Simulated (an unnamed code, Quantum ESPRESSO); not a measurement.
## RbCl (Pm-3m): faulty phonon inputs

Wanted: the program's answer to mistakes in the inputs for RbCl (Pm-3m).

Main program and level: Quantum ESPRESSO 7.5; DFT LDA, scalar-relativistic, plane waves, GBRV ultrasoft pseudopotentials.

**1. The structure**

The structure is cubic, space group Pm-3m (No. 221). The conventional cell has a = 3.783 Å, b = 3.783 Å, c = 3.783 Å, α = 90.00°, β = 90.00°, γ = 90.00°. Nearest to Rb lie 8 Cl at 3.28 Å. Cl has 8 Rb at 3.28 Å nearest. Farther neighbours and most contacts between anions are not listed.

**2. Ground state**

Perturbation theory inherits every error of the wavefunctions, so the threshold is set near the limit of the arithmetic. With a gap, occupations are fixed, which also allows the response to an electric field.

scf.in reads:

```
&control
   calculation = 'scf'
   prefix = 'x'
   outdir = './tmp'
   pseudo_dir = './pseudo'
   tprnfor = .true.
   tstress = .true.
/
&system
   ibrav = 1
   celldm(1) = 7.14872416
   nat = 2
   ntyp = 2
   ecutwfc = 40.0
   ecutrho = 240.0
   occupations = 'fixed'
   nbnd = 10
/
&electrons
   conv_thr = 1.0d-12
   mixing_beta = 0.7
   electron_maxstep = 100
/
ATOMIC_SPECIES
 Rb     85.4678  Rb.upf
 Cl     35.4500  Cl.upf
ATOMIC_POSITIONS crystal
 Rb     0.000000000   0.000000000   0.000000000
 Cl     0.500000000   0.500000000   0.500000000
K_POINTS automatic
 6 6 6 0 0 0
```

Run with:

```console
$ OMP_NUM_THREADS=1 mpirun -n 4 pw.x -nk 4 -in scf.in > scf.out
```

Output:

```text
[banners, grids, parts of the stress and lines that vanish by symmetry left out]
Program PWSCF v.7.5
     bravais-lattice index     =            1
     lattice parameter (alat)  =       7.1487  a.u.
[...]
kinetic-energy cutoff     =      40.0000  Ry
     charge density cutoff     =     240.0000  Ry
     scf convergence threshold =      1.0E-12
[...]
Exchange-correlation=  SLA  PZ   NOGX NOGC
                           (   1   1   0   0   0   0   0)
[...]
48 Sym. Ops., with inversion, found
[...]
number of k points=    20
[...]
End of self-consistent calculation
[...]
highest occupied, lowest unoccupied level (ev):     3.4770    8.5856
!    total energy              =     -86.84015979 Ry
[...]
convergence has been achieved in  10 iterations
[...]
atom    1 type  1   force =     0.00000000    0.00000000    0.00000000
     atom    2 type  2   force =     0.00000000    0.00000000    0.00000000
     Total force =     0.000000     Total SCF correction =     0.000000
[...]
total   stress  (Ry/bohr**3)                   (kbar)     P=        0.02
[...]
XML data file, charge density, pseudopotentials, collected wavefunctions

   JOB DONE.
```

Elapsed: 3.2 s, on 4 MPI ranks of Arm Neoverse V1, shared host.

Numbers from this step:

- volume per atom: 27.07 Å³
- pressure: 0.002 GPa
- gap on the k-mesh: 5.109 eV

The cell stands at 0.002 GPa, close enough for phonons.

**3. Linear response on the mesh**

Linear response treats each wavevector in the unit cell, with no supercell; the 2×2×2 mesh fixes the range of the force constants to be had.

ph.in reads:

```
phonons
&inputph
   prefix = 'x'
   outdir = './tmp'
   fildyn = 'x.dyn'
   tr2_ph = 1.0d-18
   epsil = .true.
   ldisp = .true.
   nq1 = 2
   nq2 = 2
   nq3 = 2
/
```

Run with:

```console
$ OMP_NUM_THREADS=1 mpirun -n 4 ph.x -nk 4 -in ph.in > ph.out
```

Output:

```text
[banners, grids, parts of the stress and lines that vanish by symmetry left out]
[banner, memory and clock lines left out]
Program PHONON v.7.5

     ./tmp/x.save/

     IMPORTANT: XC functional enforced from input :
     Exchange-correlation= PZ
                           (   1   1   0   0   0   0   0)
     Any further DFT definition will be discarded
     Please, verify this is what you really want

     G-vector sticks info

     negative rho (up, down):  7.855E-02 0.000E+00
     Reading collected, re-writing distributed wavefunctions in ./tmp/

     Dynamical matrices for ( 2, 2, 2)  uniform grid of q-points
     (   4 q-points):
       N         xq(1)         xq(2)         xq(3)
       1   0.000000000   0.000000000   0.000000000
       2   0.000000000   0.000000000  -0.500000000
[...]
Number and degeneracy of irreps per q-point
       N         xq(1)         xq(2)         xq(3)   N irreps
       1   0.000000000   0.000000000   0.000000000       2
        3   3
       2   0.000000000   0.000000000  -0.500000000       4
[...]
3   0.000000000  -0.500000000  -0.500000000       4
[...]
4  -0.500000000  -0.500000000  -0.500000000       2
        3   3

     Calculation of q =    0.0000000   0.0000000   0.0000000

     phonons

     bravais-lattice index     =            1
     lattice parameter (alat)  =       7.1487  a.u.
     unit-cell volume          =     365.3302 (a.u.)^3
     number of atoms/cell      =            2
     number of atomic types    =            2
     kinetic-energy cut-off    =      40.0000  Ry
     charge density cut-off    =     240.0000  Ry
     convergence threshold     =      1.0E-18
     beta                      =       0.7000
     number of iterations used =            4
     Exchange-correlation= PZ
                           (   1   1   0   0   0   0   0)

     celldm(1)=    7.14872  celldm(2)=    0.00000  celldm(3)=    0.00000
     celldm(4)=    0.00000  celldm(5)=    0.00000  celldm(6)=    0.00000

     crystal axes: (cart. coord. in units of alat)
               a(1) = (  1.0000  0.0000  0.0000 )
               a(2) = (  0.0000  1.0000  0.0000 )
               a(3) = (  0.0000  0.0000  1.0000 )

     reciprocal axes: (cart. coord. in units 2 pi/alat)
               b(1) = (  1.0000  0.0000  0.0000 )
               b(2) = (  0.0000  1.0000  0.0000 )
               b(3) = (  0.0000  0.0000  1.0000 )

     Atoms inside the unit cell:

     Cartesian axes

     site n.  atom      mass           positions (alat units)
        1  Rb     85.4678   tau(    1) = (    0.00000    0.00000    0.00000  )
        2  Cl     35.4500   tau(    2) = (    0.50000    0.50000    0.50000  )

     Computing dynamical matrix for
                    q = (   0.0000000   0.0000000   0.0000000 )

     49 Sym.Ops. (with q -> -q+G )

     G cutoff =  310.6766  (  22983 G-vectors)     FFT grid: ( 36, 36, 36)
     G cutoff =  207.1178  (  12533 G-vectors)  smooth grid: ( 30, 30, 30)
     number of k points=    20

     PseudoPot. # 1 for Rb read from file:
     ./pseudo/Rb.upf
     Pseudo is Ultrasoft + core correction, Zval =  9.0

     PseudoPot. # 2 for Cl read from file:
     ./pseudo/Cl.upf
     Pseudo is Ultrasoft + core correction, Zval =  7.0

     Mode symmetry, O_h (m-3m)  point group:

     Electric field:
     Dielectric constant
     Born effective charges in two ways

     Atomic displacements:
     There are    2 irreducible representations

     Representation     1      3 modes -  To be done

     Representation     2      3 modes -  To be done

     Alpha used in Ewald sum =   2.4000

     negative rho (up, down):  7.855E-02 0.000E+00

     Electric Fields Calculation

      thresh= 1.000E-02 alpha_mix =  0.700 |ddv_scf|^2 =  1.642E-07

      [... iterations left out ...]
      thresh= 4.005E-10 alpha_mix =  0.700 |ddv_scf|^2 =  1.807E-20

     End of electric fields calculation

          Dielectric constant in cartesian axis

          (       2.913309732       0.000000000       0.000000000 )
          (       0.000000000       2.913309732       0.000000000 )
          (       0.000000000       0.000000000       2.913309732 )

          Effective charges (d Force / dE) in cartesian axis without acoustic sum rule applied (asr)

           atom    1  Rb    Mean Z*:        1.23314
      Ex  (        1.23314        0.00000        0.00000 )
      Ey  (        0.00000        1.23314        0.00000 )
      Ez  (        0.00000        0.00000        1.23314 )
           atom    2  Cl    Mean Z*:       -1.23685
      Ex  (       -1.23685        0.00000        0.00000 )
      Ey  (        0.00000       -1.23685        0.00000 )
      Ez  (        0.00000        0.00000       -1.23685 )

          Effective charges Sum: Mean:       -0.00370
             -0.00370        0.00000        0.00000
              0.00000       -0.00370        0.00000
              0.00000        0.00000       -0.00370

          Effective charges (d Force / dE) in cartesian axis with asr applied:
           atom    1  Rb    Mean Z*:        1.23500
      E*x (        1.23500        0.00000        0.00000 )
      E*y (        0.00000        1.23500        0.00000 )
      E*z (        0.00000        0.00000        1.23500 )
           atom    2  Cl    Mean Z*:       -1.23500
      E*x (       -1.23500        0.00000        0.00000 )
      E*y (        0.00000       -1.23500        0.00000 )
      E*z (        0.00000        0.00000       -1.23500 )

     Representation #   1 modes #   1   2   3

     Self-consistent Calculation

[...]
[... iterations left out ...]
[...]
End of self-consistent calculation

     Convergence has been achieved

     Representation #   2 modes #   4   5   6

     Self-consistent Calculation

[...]
End of self-consistent calculation

     Convergence has been achieved

     Number of q in the star =    1
     List of q in the star:
[...]
Dielectric constant in cartesian axis

          (       2.913309732       0.000000000       0.000000000 )
          (       0.000000000       2.913309732       0.000000000 )
          (       0.000000000       0.000000000       2.913309732 )

          Effective charges (d Force / dE) in cartesian axis without acoustic sum rule applied (asr)

           atom    1  Rb    Mean Z*:        1.23314
      Ex  (        1.23314        0.00000        0.00000 )
      Ey  (        0.00000        1.23314        0.00000 )
      Ez  (        0.00000        0.00000        1.23314 )
           atom    2  Cl    Mean Z*:       -1.23685
      Ex  (       -1.23685        0.00000        0.00000 )
      Ey  (        0.00000       -1.23685        0.00000 )
      Ez  (        0.00000        0.00000       -1.23685 )

          Effective charges Sum: Mean:       -0.00370
             -0.00370        0.00000        0.00000
              0.00000       -0.00370        0.00000
              0.00000        0.00000       -0.00370

          Effective charges (d Force / dE) in cartesian axis with asr applied:
           atom    1  Rb    Mean Z*:        1.23500
      E*x (        1.23500        0.00000        0.00000 )
      E*y (        0.00000        1.23500        0.00000 )
      E*z (        0.00000        0.00000        1.23500 )
           atom    2  Cl    Mean Z*:       -1.23500
      E*x (       -1.23500        0.00000        0.00000 )
      E*y (        0.00000       -1.23500        0.00000 )
      E*z (        0.00000        0.00000       -1.23500 )

          Effective charges (d P / du) in cartesian axis

           atom      1Rb
      Px  (        1.23314        0.00000        0.00000 )
      Py  (        0.00000        1.23314        0.00000 )
      Pz  (        0.00000        0.00000        1.23314 )
           atom      2Cl
      Px  (       -1.23685        0.00000        0.00000 )
      Py  (        0.00000       -1.23685        0.00000 )
      Pz  (        0.00000        0.00000       -1.23685 )

     Diagonalizing the dynamical matrix

     q = (    0.000000000   0.000000000   0.000000000 )

 **************************************************************************
     freq (    1) =      -0.140050 [THz] =      -4.671571 [cm-1]
     freq (    2) =      -0.140050 [THz] =      -4.671571 [cm-1]
     freq (    3) =      -0.140050 [THz] =      -4.671571 [cm-1]
     freq (    4) =       3.610554 [THz] =     120.435124 [cm-1]
     freq (    5) =       3.610554 [THz] =     120.435124 [cm-1]
     freq (    6) =       3.610554 [THz] =     120.435124 [cm-1]
 **************************************************************************

     Mode symmetry, O_h (m-3m)  point group:

     freq (   1-   3) =         -4.7  [cm-1]   --> T_1u G_15  G_4- I
     freq (   4-   6) =        120.4  [cm-1]   --> T_1u G_15  G_4- I

     Calculation of q =    0.0000000   0.0000000  -0.5000000
     [... set-up and bands at k+q left out ...]

     Mode symmetry, D_4h(4/mmm) point group:

     Atomic displacements:
     There are    4 irreducible representations

[...]
Message from routine init_vloc:
     Interpolation table for Vloc re-allocated

     Alpha used in Ewald sum =   2.4000

     negative rho (up, down):  7.855E-02 0.000E+00

     Representation #   1 mode #   1

[...]
Convergence has been achieved

     Representation #   2 modes #   2   3

[...]
Convergence has been achieved

     Representation #   3 mode #   4

[...]
Convergence has been achieved

     Representation #   4 modes #   5   6

[...]
Convergence has been achieved

     Number of q in the star =    3
     List of q in the star:
[...]
Diagonalizing the dynamical matrix

     q = (    0.000000000   0.000000000  -0.500000000 )

[...]
freq (    1) =       1.813697 [THz] =      60.498410 [cm-1]
     freq (    2) =       1.813697 [THz] =      60.498410 [cm-1]
     freq (    3) =       3.144796 [THz] =     104.899108 [cm-1]
     freq (    4) =       3.144796 [THz] =     104.899108 [cm-1]
     freq (    5) =       3.395101 [THz] =     113.248365 [cm-1]
     freq (    6) =       5.029565 [THz] =     167.768219 [cm-1]
[...]
Mode symmetry, D_4h(4/mmm) point group:

     freq (   1-   2) =         60.5  [cm-1]   --> E_u  X_5' M_5'
     freq (   3-   4) =        104.9  [cm-1]   --> E_g  X_5  M_5
     freq (   5-   5) =        113.2  [cm-1]   --> A_2u X_4' M_4'
     freq (   6-   6) =        167.8  [cm-1]   --> A_1g X_1  M_1

     Calculation of q =    0.0000000  -0.5000000  -0.5000000
     [... set-up and bands at k+q left out ...]

     Mode symmetry, D_4h(4/mmm) point group:

     Atomic displacements:
     There are    4 irreducible representations

[...]
Alpha used in Ewald sum =   2.4000

     negative rho (up, down):  7.855E-02 0.000E+00

     Representation #   1 mode #   1

[...]
Convergence has been achieved

     Representation #   2 mode #   2

[...]
Convergence has been achieved

     Representation #   3 modes #   3   4

[...]
Convergence has been achieved

     Representation #   4 modes #   5   6

[...]
Convergence has been achieved

     Number of q in the star =    3
     List of q in the star:
[...]
3  -0.500000000   0.000000000  -0.500000000

     Diagonalizing the dynamical matrix

     q = (    0.000000000  -0.500000000  -0.500000000 )

[...]
freq (    1) =       1.662744 [THz] =      55.463155 [cm-1]
     freq (    2) =       2.365790 [THz] =      78.914275 [cm-1]
     freq (    3) =       2.365790 [THz] =      78.914275 [cm-1]
     freq (    4) =       2.870249 [THz] =      95.741191 [cm-1]
     freq (    5) =       4.467381 [THz] =     149.015782 [cm-1]
     freq (    6) =       4.467381 [THz] =     149.015782 [cm-1]
[...]
Mode symmetry, D_4h(4/mmm) point group:

     freq (   1-   1) =         55.5  [cm-1]   --> A_2u X_4' M_4'
     freq (   2-   3) =         78.9  [cm-1]   --> E_u  X_5' M_5'
     freq (   4-   4) =         95.7  [cm-1]   --> B_1u X_2' M_2'
     freq (   5-   6) =        149.0  [cm-1]   --> E_u  X_5' M_5'

     Calculation of q =   -0.5000000  -0.5000000  -0.5000000
     [... set-up and bands at k+q left out ...]

     Mode symmetry, O_h (m-3m)  point group:

     Atomic displacements:
     There are    2 irreducible representations

     Representation     1      3 modes -  To be done

     Representation     2      3 modes -  To be done

     Alpha used in Ewald sum =   2.4000

     negative rho (up, down):  7.855E-02 0.000E+00

     Representation #   1 modes #   1   2   3

     Self-consistent Calculation

[...]
[... iterations left out ...]
[...]
End of self-consistent calculation

     Convergence has been achieved

     Representation #   2 modes #   4   5   6

     Self-consistent Calculation

      thresh= 1.000E-02 alpha_mix =  0.700 |ddv_scf|^2 =  1.305E-06

      [... iterations left out ...]
      thresh= 1.421E-10 alpha_mix =  0.700 |ddv_scf|^2 =  1.213E-20

     End of self-consistent calculation

     Convergence has been achieved

     Number of q in the star =    1
     List of q in the star:
          1  -0.500000000  -0.500000000  -0.500000000

     Diagonalizing the dynamical matrix

     q = (   -0.500000000  -0.500000000  -0.500000000 )

 **************************************************************************
     freq (    1) =       2.589780 [THz] =      86.385764 [cm-1]
     freq (    2) =       2.589780 [THz] =      86.385764 [cm-1]
     freq (    3) =       2.589780 [THz] =      86.385764 [cm-1]
     freq (    4) =       4.332365 [THz] =     144.512140 [cm-1]
     freq (    5) =       4.332365 [THz] =     144.512140 [cm-1]
     freq (    6) =       4.332365 [THz] =     144.512140 [cm-1]
 **************************************************************************

     Mode symmetry, O_h (m-3m)  point group:

     freq (   1-   3) =         86.4  [cm-1]   --> T_1u G_15  G_4-
     freq (   4-   6) =        144.5  [cm-1]   --> T_2g G_25' G_5+
```

The job ended after 2.5 min (4 MPI ranks).

This step gave:

* miss of the charge sum rule: 0.003710 e
* largest acoustic frequency at the zone centre before the sum rule: -4.67 cm⁻¹
* highest optical zone-centre mode (no LO-TO term): 120.4 cm⁻¹
* lowest optical zone-centre mode: 120.4 cm⁻¹
* mean high-frequency dielectric constant: 2.913
* largest Born charge in size (third of the trace): 1.237 e
* lowest mode on the q mesh (acoustic ones at the zone centre apart): 55.46 cm⁻¹

Frequencies (cm⁻¹) at each irreducible wavevector; negative means imaginary. Frequencies by wavevector:

```csv
q (fractions),star,mode 1,mode 2,mode 3,mode 4,mode 5,mode 6
0 0 0,1,-4.67,-4.67,-4.67,120.4,120.4,120.4
0 0 -0.5,3,60.5,60.5,104.9,104.9,113.2,167.8
0 -0.5 -0.5,3,55.46,78.91,78.91,95.74,149,149
-0.5 -0.5 -0.5,1,86.39,86.39,86.39,144.5,144.5,144.5
```

Optical modes; normalised displacements of the dynamical-matrix file. Modes at Γ, with each element's share of the kinetic energy:

```
mode  frequency (cm⁻¹)  symmetry  Rb %  Cl %
   1             120.4       T1u    29    71
   2             120.4       T1u    29    71
   3             120.4       T1u    29    71
```

Displacements in mode 1 (120.4 cm⁻¹), the largest set to 1:
```
Rb1  0.00  0.00 -0.42
Cl2  0.00  0.00  1.00
```

Born charge (rows field, columns displacement), before the sum rule (e), principal values of the symmetric part by kind of site:

```
atom  atoms with these values    low  middle   high   mean
 Rb1                        1   1.23    1.23   1.23   1.23
 Cl2                        1  -1.24   -1.24  -1.24  -1.24
```

In full for Cl2:

```
-1.24  0.00  0.00
 0.00 -1.24  0.00
 0.00  0.00 -1.24
```

High-frequency dielectric tensor:

```
2.91 0.00 0.00
0.00 2.91 0.00
0.00 0.00 2.91
```

The acoustic modes at Γ come out as far as 4.7 cm⁻¹ from zero, where they should vanish, a small numerical error; the Born charges miss their sum rule by 0.0037 e, which is good.

**4. Self-consistent run for the response: the stress asked of a hybrid functional under k-point pools**

scf.in: that of step 2 with these lines changed.

```diff
@@ -15,2 +15,3 @@
    ecutrho = 240.0
+   input_dft = 'pbe0'
    occupations = 'fixed'
@@ -19,5 +20,5 @@
 &electrons
-   conv_thr = 1.0d-12
+   conv_thr = 1.0d-10
    mixing_beta = 0.7
-   electron_maxstep = 100
+   electron_maxstep = 60
 /
@@ -30,2 +31,2 @@
 K_POINTS automatic
- 6 6 6 0 0 0
+ 2 2 2 0 0 0
```

Run with:

```console
$ OMP_NUM_THREADS=1 mpirun -n 4 pw.x -nk 4 -in scf.in > scf.out
```

Output:

```text
[banner, memory and clock lines left out]
Program PWSCF v.7.5

     IMPORTANT: XC functional enforced from input :
     Exchange-correlation= PBE0
                           (   6   4   8   4   0   0   0)
     EXX-fraction              =        0.25
     Any further DFT definition will be discarded
     Please, verify this is what you really want

     Message from routine setup :
     BEWARE: nonlinear core correction is not consistent with hybrid XC

 %%%%%%%%%%%%%%%%%%%%%%%%%%%%%%%%%%%%%%%%%%%%%%%%%%%%%%%%%%%%%%%%%%%%%%%%%%%%%%
     Error in routine setup (1):
     stress for hybrid functionals not available with pools
 %%%%%%%%%%%%%%%%%%%%%%%%%%%%%%%%%%%%%%%%%%%%%%%%%%%%%%%%%%%%%%%%%%%%%%%%%%%%%%

     stopping ...
[abort message of the MPI launcher left out]
[abort message of the MPI launcher left out]

```

It took 0.65 s on 4 MPI ranks.

The program refused the input: “Error in routine setup (1): stress for hybrid functionals not available with pools”.

The fault: the stress asked of a hybrid functional under k-point pools.

Without stress or pools pw.x would run, but ph.x has no response for exact exchange either; displaced cells are the way.

**5. Summary of results**

| Property | Result |
| --- | --- |
| The stress asked of a hybrid functional under k-point pools (pw.x) | refused: Error in routine setup (1): stress for hybrid functionals not available with pools |

An error message ends the chain for the stress asked of a hybrid functional under k-point pools.

[Host names and launcher messages were left out of these logs when they were recorded.]

[Logs are printed without paths, hosts, clocks, repeated set-up lines and the standing remarks that a program may print on its own settings, such as how far it seeks lower states.]

[Hosts, paths, dates, database ids (printed as entryN), source tags and the programs' standing remarks are cut or masked in the printed files.]
